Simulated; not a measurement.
## CaO (Lime, Fm-3m): modes against uniaxial strain along [001]

Wanted: the shifts of the zone-centre modes of CaO (Lime, Fm-3m) with strain.

Calculated with an electronic-structure code; DFT PBE, scalar-relativistic, plane waves, PAW; PAW set soft_1.

## (1) The starting structure

It takes space group Fm-3m (No. 225, cubic). The conventional cell has a = 4.813 Å, b = 4.813 Å, c = 4.813 Å, α = 90.00°, β = 90.00°, γ = 90.00°. Nearest to O lie 6 Ca at 2.41 Å. Nearest to Ca lie 6 O at 2.41 Å. Farther neighbours and most contacts between anions are not listed.

## (2) Relaxation

The cell and atoms are relaxed, since residual forces and stress would shift the frequencies.

The input, input.yaml:

```yaml
crystal:
  lattice:
    - [0.0, 2.4065, 2.4065]
    - [2.4065, 0.0, 2.4065]
    - [2.4065, 2.4065, 0.0]
  atoms:
    - { symbol: O, position: [0.5, 0.5, 0.5] }
    - { symbol: Ca, position: [0.0, 0.0, 0.0] }
kpoints:
  mp_grid: { grid: [8, 8, 8] }
hamiltonian:
  xc: pbe
  pseudopotentials: { kind: paw, paw: { folder: soft_1 } }
scf:
  occupations: { method: gaussian, width: 0.02 }
output:
  forces: true
  stress: true
  eigenvalues: true
  write_density: true
  write_potential: true
  elf: true
  volumetric_format: npy
relax:
  adjacent_minimum: "off"
  f_tol: 0.005
  max_steps: 80
  cell: { stress_tol: 0.05 }
```

On the command line:

```bash
dft run input.yaml --threads 4 --pin off --max-ram 10240MiB --backend cpu --events-out ev --progress --plain --runs-dir out
```

Numbers of over 12 decimals in the logs are rounded to 6 here.

The program printed:

```text
Engine: dft, aarch64-unknown-linux-gnu
Pseudopotentials: kind: paw
Pseudopotential: O, paw, valence charge 6, recommended cutoff 420 eV (normal), soft_1/O.paw
Pseudopotential: Ca, paw, valence charge 10, recommended cutoff 420 eV (normal), soft_1/Ca.paw
Functional definition: PBE
  parameter kappa = 0.804
  parameter beta = 0.066725
  exchange = pbe_x(kappa = kappa, mu = beta*pi^2/3)
  correlation = pbe_c(beta = beta)
Crystal: 2 atoms, lattice volume = 27.873 Å³
Basis set: ecut = 420 eV, 537 PW (Γ), exchange–correlation on 48×48×48 points (8 copies of the dense FFT grid, shifted against one another)
Bands: 12, of which v1, the nominal top of the filled ones, is band 8 counted from 1 (7 counted from 0)
Symmetry: 48 space group operations
Space group: Fm-3m (ITA 225), of the structure as read, at distance tolerance 3.0e-5 Å
k-points: 29 of 512
Non-local potential: O, projectors of the file, l = 0: 2, l = 1: 2, l = 2: 1
Non-local potential: Ca, projectors of the file, l = 0: 3, l = 1: 2, l = 2: 2
PAW form: soft (Blöchl's): semilocal exchange-correlation on the pseudo side does not see the compensation charge
PAW one-centre angular grid: O, 110 points (default); XC on 64 Gauss nodes
PAW one-centre angular grid: Ca, 110 points (default); XC on 64 Gauss nodes
Initial density: superposition of atomic densities (chi_scale 0.1, normalization cell, long waves kept (reshape's long-wave potential 0.00 eV rms))
Initial wavefunctions: pseudopotential atomic-orbital guess
Functional: x = pbe(κ = 0.804, μ = 0.219515), c = pbe(β = 0.066725)
SCF iter   1: F=—  HF=-2388.328897 eV  |F-HF|=—  |Δ(HF+E_count)|=         —  Δρ=1.02e-1  dr2=2.66e0  ethr=3.10e-3  ⟨swp⟩=7.3  Hψ=2436  notcnv=0
preconditioner: auto → none  [insulator: Δε(μ)=1.981 eV  Ē_g=17.581 eV  σ=0.020 eV  W_gap=1.00  n_scr=8 (ndim 8)  ℏωp=26.3 eV  f_vac=0.000  D(μ)=0.00/eV (n_scr^D=0)  ε∞_Penn≈3.2]
SCF iter   2: F=—  HF=-2387.691540 eV  |F-HF|=—  |Δ(HF+E_count)|=   6.37e-1  Δρ=2.12e-2  dr2=1.23e-1  ethr=3.10e-3  ⟨swp⟩=2.7  Hψ=957  notcnv=0
SCF iter   3: F=—  HF=-2387.710838 eV  |F-HF|=—  |Δ(HF+E_count)|=   1.93e-2  Δρ=1.03e-2  dr2=2.61e-2  ethr=7.68e-4  ⟨swp⟩=2.0  Hψ=448  notcnv=0
SCF iter   4: F=—  HF=-2387.727382 eV  |F-HF|=—  |Δ(HF+E_count)|=   1.65e-2  Δρ=7.56e-4  dr2=1.40e-4  ethr=1.63e-4  ⟨swp⟩=2.0  Hψ=552  notcnv=0
SCF iter   5: F=—  HF=-2387.727489 eV  |F-HF|=—  |Δ(HF+E_count)|=   1.07e-4  Δρ=1.79e-4  dr2=4.27e-6  ethr=8.73e-7  ⟨swp⟩=2.1  Hψ=695  notcnv=0
SCF iter   6: F=—  HF=-2387.727508 eV  |F-HF|=—  |Δ(HF+E_count)|=   1.88e-5  Δρ=2.62e-5  dr2=1.20e-7  ethr=2.67e-8  ⟨swp⟩=2.6  Hψ=545  notcnv=0
SCF iter   7: F=-2387.727508 eV  HF=-2387.727508 eV  |F-HF|=3.44e-10  |Δ(HF+E_count)|=   2.20e-8  Δρ=9.68e-7  dr2=1.34e-10  ethr=6.25e-10  ⟨swp⟩=7.9  Hψ=2169  notcnv=0
SCF 1 converged in 7 iterations: F = -2387.727508 eV  dr2 = 1.34e-10
  greatest PAW one-centre occupation: 0.995 electrons in one spin orbital (limit 2), on the Ca atom at site 1 (counted from 0), in its partial waves of l = 0
relax step   1: F+E_penalty+E_count = -2387.72750798 eV  Δ(F+E_penalty+E_count) = +0.000e0 eV  max|allowed force component| = 5.259e-29 eV/Å  Δτ_max = 0.0000 Å  P = +1.191 GPa  Ω = 27.873 Å³  (7 SCF iters, dr2 threshold 1.00e-7 eV, accepted)
Crystal: 2 atoms, lattice volume = 28.231 Å³
Initial density: handed on by an earlier stage of this run
Initial wavefunctions: those handed on with the density
iter 1 solved again at ethr=6.37e-7 eV; its pass at ethr=3.10e-3 eV (dr2=1.02e-4 eV) is discarded
SCF iter   1: F=—  HF=-2387.728049 eV  |F-HF|=—  |Δ(HF+E_count)|=         —  Δρ=6.18e-4  dr2=9.17e-5  ethr=6.37e-7  ⟨swp⟩=2.0  Hψ=2496  notcnv=0
preconditioner: auto → none  [insulator: Δε(μ)=3.664 eV  Ē_g=18.048 eV  σ=0.020 eV  W_gap=1.00  n_scr=8 (ndim 8)  ℏωp=26.1 eV  f_vac=0.000  D(μ)=0.00/eV (n_scr^D=0)  ε∞_Penn≈3.1]
SCF iter   2: F=—  HF=-2387.728066 eV  |F-HF|=—  |Δ(HF+E_count)|=   1.71e-5  Δρ=2.47e-4  dr2=1.27e-5  ethr=5.73e-7  ⟨swp⟩=2.3  Hψ=574  notcnv=0
SCF iter   3: F=—  HF=-2387.728076 eV  |F-HF|=—  |Δ(HF+E_count)|=   1.01e-5  Δρ=1.33e-4  dr2=4.37e-6  ethr=7.94e-8  ⟨swp⟩=2.9  Hψ=575  notcnv=0
SCF iter   4: F=—  HF=-2387.728077 eV  |F-HF|=—  |Δ(HF+E_count)|=   8.07e-7  Δρ=9.57e-5  dr2=1.97e-6  ethr=2.73e-8  ⟨swp⟩=2.0  Hψ=464  notcnv=0
SCF iter   5: F=—  HF=-2387.728077 eV  |F-HF|=—  |Δ(HF+E_count)|=   1.98e-7  Δρ=3.57e-5  dr2=2.65e-7  ethr=1.23e-8  ⟨swp⟩=1.9  Hψ=391  notcnv=0
SCF iter   6: F=-2387.728077 eV  HF=-2387.728077 eV  |F-HF|=6.95e-9  |Δ(HF+E_count)|=   1.03e-8  Δρ=6.96e-6  dr2=9.98e-9  ethr=1.25e-9  ⟨swp⟩=7.2  Hψ=1670  notcnv=0
SCF 2 converged in 6 iterations: F = -2387.728077 eV  dr2 = 9.98e-9
relax step   2: F+E_penalty+E_count = -2387.72807672 eV  Δ(F+E_penalty+E_count) = -5.687e-4 eV  max|allowed force component| = 4.848e-30 eV/Å  Δτ_max = 0.0000 Å  P = -0.222 GPa  Ω = 28.231 Å³  energy of the carried Pulay correction = -4.983e-4 eV  (6 SCF iters, dr2 threshold 2.00e-7 eV, accepted)
Crystal: 2 atoms, lattice volume = 28.175 Å³
iter 1 solved again at ethr=1.54e-8 eV; its pass at ethr=3.10e-3 eV (dr2=2.47e-6 eV) is discarded
SCF iter   1: F=—  HF=-2387.728175 eV  |F-HF|=—  |Δ(HF+E_count)|=         —  Δρ=9.91e-5  dr2=2.25e-6  ethr=1.54e-8  ⟨swp⟩=2.0  Hψ=2415  notcnv=0
preconditioner: auto → none  [insulator: Δε(μ)=3.657 eV  Ē_g=18.054 eV  σ=0.020 eV  W_gap=1.00  n_scr=8 (ndim 8)  ℏωp=26.2 eV  f_vac=0.000  D(μ)=0.00/eV (n_scr^D=0)  ε∞_Penn≈3.1]
SCF iter   2: F=—  HF=-2387.728195 eV  |F-HF|=—  |Δ(HF+E_count)|=   2.02e-5  Δρ=3.79e-5  dr2=3.08e-7  ethr=1.41e-8  ⟨swp⟩=2.0  Hψ=543  notcnv=0
SCF iter   3: F=—  HF=-2387.728195 eV  |F-HF|=—  |Δ(HF+E_count)|=   2.34e-7  Δρ=2.83e-5  dr2=1.96e-7  ethr=7.70e-10  ⟨swp⟩=8.5  Hψ=2245  notcnv=0
SCF iter   4: F=-2387.728195 eV  HF=-2387.728195 eV  |F-HF|=4.18e-9  |Δ(HF+E_count)|=   1.01e-8  Δρ=1.06e-5  dr2=2.01e-8  ethr=7.70e-10  ⟨swp⟩=5.0  Hψ=1816  notcnv=0
SCF 3 converged in 4 iterations: F = -2387.728195 eV  dr2 = 2.01e-8
relax step   3: F+E_penalty+E_count = -2387.72819531 eV  Δ(F+E_penalty+E_count) = -1.186e-4 eV  max|allowed force component| = 5.325e-30 eV/Å  Δτ_max = 0.0000 Å  P = -0.003 GPa  Ω = 28.175 Å³  energy of the carried Pulay correction = -4.196e-4 eV  (4 SCF iters, dr2 threshold 1.23e-7 eV, accepted)
Initial wavefunctions: pseudopotential atomic-orbital guess (no wavefunctions were taken with the density)
iter 1 solved again at ethr=3.31e-6 eV; its pass at ethr=3.10e-3 eV (dr2=5.30e-4 eV) is discarded
SCF iter   1: F=—  HF=-2387.728532 eV  |F-HF|=—  |Δ(HF+E_count)|=         —  Δρ=8.86e-5  dr2=1.16e-7  ethr=3.31e-6  ⟨swp⟩=2.5  Hψ=3232  notcnv=0
eigensolver tolerance schedule: the retry pair's looser diagonalisation over-reported the residual by 4585.36 of it (diagonalisation noise at an unbounded share of the residual, at the tolerance the schedule requests for it); recorded, not acted on — ethr = c·dr2/N_el stays at c = 1.0e-1
SCF iter   2: F=—  HF=-2387.728570 eV  |F-HF|=—  |Δ(HF+E_count)|=   3.73e-5  Δρ=4.38e-5  dr2=3.09e-8  ethr=7.22e-10  ⟨swp⟩=2.1  Hψ=585  notcnv=0
SCF iter   3: F=—  HF=-2387.728575 eV  |F-HF|=—  |Δ(HF+E_count)|=   5.42e-6  Δρ=1.33e-5  dr2=3.85e-8  ethr=1.93e-10  ⟨swp⟩=2.0  Hψ=449  notcnv=0
SCF iter   4: F=—  HF=-2387.728575 eV  |F-HF|=—  |Δ(HF+E_count)|=   4.15e-8  Δρ=2.12e-6  dr2=4.64e-10  ethr=1.93e-10  ⟨swp⟩=2.0  Hψ=451  notcnv=0
SCF iter   5: F=-2387.728575 eV  HF=-2387.728575 eV  |F-HF|=3.18e-11  |Δ(HF+E_count)|=   3.24e-9  Δρ=3.14e-7  dr2=1.89e-11  ethr=1.00e-12  ⟨swp⟩=4.0  Hψ=1463  notcnv=0
SCF 4 converged in 5 iterations: F = -2387.728575 eV  dr2 = 1.89e-11
relax step   4: F+E_penalty+E_count = -2387.72857507 eV  Δ(F+E_penalty+E_count) = -3.798e-4 eV  max|allowed force component| = 7.954e-30 eV/Å  Δτ_max = 0.0000 Å  P = +0.029 GPa  Ω = 28.175 Å³  stress off target by 2.94e-2 GPa  SCF on the basis re-selected at this cell (its energy is not comparable with the rows above)  (5 SCF iters)
basis re-selected at this cell: Δ(F+E_penalty+E_count) = -3.798e-4 eV, ΔP = +0.032 GPa vs the last step (what re-selecting the basis moved, of the pressure what is left beyond the Pulay correction that the steps carried, after the strain that the cell walked since its last selection, with what the two solves' SCF thresholds leave and, on support functions, any second-order correction that the steps lacked; it is no m [...]
SCF converged after 5 iterations
Free energy (F): -2387.728575 eV
Harris-Foulkes:  -2387.728575 eV  (|F-HF|=3.18e-11)
Internal energy: -2387.728575 eV  (E = F + TS)
E sigma→0 (E₀):  -2387.728575 eV
Fermi energy:    9.368235 eV
--- Per-component energies (eV) ---
  E_band       = -103.792184
  E_kinetic    = 425.015121
  E_local      = -899.688057  (includes V_loc(G=0)·N_el)
  E_nonlocal   = 142.388532
  E_hartree    = 298.218002
  E_xc         = -201.630066
  E_vxc        = -252.961134  (∫ρ·V_xc dr)
  E_paw        = -1027.689146  (= ΣΔE_a)
  E_vpaw       = -114.983354  (= ΣTr[D̂ρ^β])
  E_aug_tail   = 0.000746  (compensation charges beyond the density's cutoff)
  E_ewald      = -1124.343707
  E_smearing   = -0.000000  (= −TS)
  E_closure    = -0.000000  (closes the sum)
  Σ components = -2387.728575   (vs F -2387.728575, Δ=0.00e0)
--- Forces (eV/Å), atoms counted from 1 ---
  atom   1  O      0.00000000    -0.00000000    -0.00000000
  atom   2  Ca    -0.00000000     0.00000000     0.00000000
  max |Σ_I F_I| component: 1.46e-29 eV/Å
--- Stress (GPa, compression-positive) ---
        0.029369      -0.000000      -0.000000
       -0.000000       0.029369      -0.000000
       -0.000000      -0.000000       0.029369
  P = ⅓ Tr σ = 0.0294 GPa (0.294 kbar)
--- Band table (eV; the first three rows and the last of 29) ---
  k-point 0: bands = [... 4 lower, -7.9482, 7.5395, 7.5395, 7.5395, 12.1495, 13.7393, 13.7393, 13.7393]
  k-point 1: bands = [... 4 lower, -7.7438, 7.0123, 7.3363, 7.3363, 12.8292, 13.6973, 13.9970, 13.9970]
  k-point 2: bands = [... 4 lower, -7.3222, 6.0294, 6.8997, 6.8997, 13.7550, 14.2812, 14.6727, 14.6727]
  k-point 28: bands = [... 4 lower, -7.3556, 6.2835, 6.4840, 6.4840, 13.8148, 13.8148, 15.8252, 16.9768]
--- Relaxed structure (3 steps of the walk, 3 accepted, 1 SCFs on fresh bases) ---
  F+E_penalty+E_count = -2387.72857507 eV   max|allowed force component| = 7.954e-30 eV/Å   (the final SCF, on the basis selected at the relaxed cell)
  cell:  # Å, volume = 28.1745 Å³
    - [0, 2.415139, 2.415139]
    - [2.415139, 0, 2.415139]
    - [2.415139, 2.415139, 0]
  atoms:
    - { symbol: O, position: [0.5, 0.5, 0.5] }
    - { symbol: Ca, position: [0, 0, 0] }
```

It took 1.3 s on 4 threads of Arm Neoverse V1, shared host; peak memory 0.28 GiB; 3.9 s of CPU time.

The steps of the relaxation:

| step | energy less that of the first step (eV) | largest force component (eV/Å) | pressure (GPa) | volume (Å³) |
| --- | --- | --- | --- | --- |
| 1 | 0.0000 | 0.0000 | 1.19 | 27.87 |
| 2 | -0.0006 | 0.0000 | -0.22 | 28.23 |
| 3 | -0.0007 | 0.0000 | 0.00 | 28.17 |
| 4* | -0.0011 | 0.0000 | 0.03 | 28.17 |

Relaxation steps marked * repeat the geometry before them on a plane-wave basis chosen anew for their cell, so energy and pressure can jump there.

The run keeps the 48 symmetry operations that it works with, so distortions that break them were not tested.

| conventional cell, symmetrised | before | after | change |
| --- | --- | --- | --- |
| a (Å) | 4.813 | 4.830 | +0.4 % |
| b (Å) | 4.813 | 4.830 | +0.4 % |
| c (Å) | 4.813 | 4.830 | +0.4 % |
| volume (Å³/atom) | 13.94 | 14.09 | +1.1 % |

The relaxed structure:

```xyz
2
Lattice="0.0000 2.4151 2.4151 2.4151 0.0000 2.4151 2.4151 2.4151 0.0000" Properties=species:S:1:pos:R:3 pbc="T T T"
O     2.4151    2.4151    2.4151
Ca    0.0000    0.0000    0.0000
```

This step gave:

* pressure: 0.02937 GPa
* gap on the k-mesh: 3.658 eV
* volume per atom: 14.09 Å³

Electrostatic potential energy in the ac plane of the conventional cell at fractional y = 0.000, with atoms of O and Ca within 0.2 Å of it. With pseudopotentials it is smooth inside the atoms' cores, unlike the true potential.

Ten even steps from '_' (-56 eV) to '@' (11 eV), each cell a mean:
```
__::**@@@@##==--++@@@@%%==__
--++%%@@@@@@##**%%@@@@%%##==
%%%%@@@@@@@@@@@@@@@@@@@@%%%%
@@@@@@@@@@@@@@@@@@@@@@@@@@@@
%%@@@@@@@@%%****##%%@@@@@@@@
==##@@@@%%++::..==##@@@@%%++
::==%%@@%%--____..**@@@@**--
--++@@@@%%==____::**@@@@##==
**%%@@@@%%##==--++%%@@@@@@##
@@@@@@@@@@%%%%%%%%@@@@@@@@@@
@@@@@@@@@@@@@@@@@@@@@@@@@@@@
**##%%@@@@@@@@%%@@@@@@@@%%**
..==##@@@@%%++==##@@@@%%++::
__..**@@@@**--::==%%@@%%--__
```
Columns run along a (4.8 Å; values clipped at the 3rd and 97th percentile), rows up along c (4.8 Å), edges of the conventional cell, whose origin can differ from the input's. Atoms in or near the plane, at fractional coordinates: O at (0.50, 0.00), O at (0.00, 0.50), Ca at (0.00, 0.00), Ca at (0.50, 0.50).

ELF in the ac plane of the conventional cell at fractional y = 0.000, with atoms of O and Ca within 0.2 Å of it. It is the smooth field of the valence electrons, not physical close to the nuclei.

Ten even steps from '0' (0.05) to '9' (0.84), each cell a mean:
```
99715977982399
98304899961169
42002455530013
22100011100012
87510377510368
89722899951599
58824999971597
79823999971597
99611699830489
55300134200245
11000122210001
75103688751037
99515998972289
99715975882499
```
Columns run along a (4.8 Å), rows up along c (4.8 Å), edges of the conventional cell, whose origin can differ from the input's. Atoms in or near the plane, at fractional coordinates: O at (0.50, 0.00), O at (0.00, 0.50), Ca at (0.00, 0.00), Ca at (0.50, 0.50).

Valence density in the ac plane of the conventional cell at fractional y = 0.000, with atoms of O and Ca within 0.2 Å of it. It is the smooth field of the valence electrons, not physical close to the nuclei.

Values in e/Å³, 14 rows by 14 columns, each cell a mean:
```
5.7 3.6 1.1 0.3 0.4 1.6 4.8 6.0 2.9 0.8 0.3 0.5 2.3 5.0
2.7 1.6 0.5 0.2 0.2 0.7 1.6 2.0 1.1 0.4 0.2 0.2 0.9 2.3
0.6 0.4 0.1 0.1 0.1 0.2 0.4 0.5 0.3 0.2 0.1 0.1 0.2 0.5
0.3 0.2 0.1 0.1 0.1 0.2 0.3 0.3 0.2 0.1 0.1 0.1 0.2 0.3
0.9 0.6 0.2 0.1 0.1 0.5 1.1 1.3 0.7 0.2 0.1 0.2 0.4 0.8
3.6 1.8 0.6 0.2 0.4 1.6 3.6 4.2 2.5 0.7 0.2 0.3 1.1 2.9
7.5 3.6 0.9 0.3 0.6 2.7 5.7 6.4 4.2 1.3 0.3 0.5 2.0 6.0
6.0 2.9 0.8 0.3 0.5 2.3 5.0 5.7 3.6 1.1 0.3 0.4 1.6 4.8
2.0 1.1 0.4 0.2 0.2 0.9 2.3 2.7 1.6 0.5 0.2 0.2 0.7 1.6
0.5 0.3 0.2 0.1 0.1 0.2 0.5 0.6 0.4 0.1 0.1 0.1 0.2 0.4
0.3 0.2 0.1 0.1 0.1 0.2 0.3 0.3 0.2 0.1 0.1 0.1 0.2 0.3
1.3 0.7 0.2 0.1 0.2 0.4 0.8 0.9 0.6 0.2 0.1 0.1 0.5 1.1
4.2 2.5 0.7 0.2 0.3 1.1 2.9 3.6 1.8 0.6 0.2 0.4 1.6 3.6
6.4 4.2 1.3 0.3 0.5 2.0 6.0 7.5 3.6 0.9 0.3 0.6 2.7 5.7
```
Columns run along a (4.8 Å), rows up along c (4.8 Å), edges of the conventional cell, whose origin can differ from the input's. Atoms in or near the plane, at fractional coordinates: O at (0.50, 0.00), O at (0.00, 0.50), Ca at (0.00, 0.00), Ca at (0.50, 0.50).

In this step the volume went from 13.94 to 14.09 Å³/atom.

[end of part 1 of 3]

[Logs are printed without paths, hosts, clocks, repeated set-up lines and the standing remarks that a program may print on its own settings, such as how far it seeks lower states.]

[Hosts, paths, dates, database ids (printed as entryN), source tags and the programs' standing remarks are cut or masked in the printed files.]
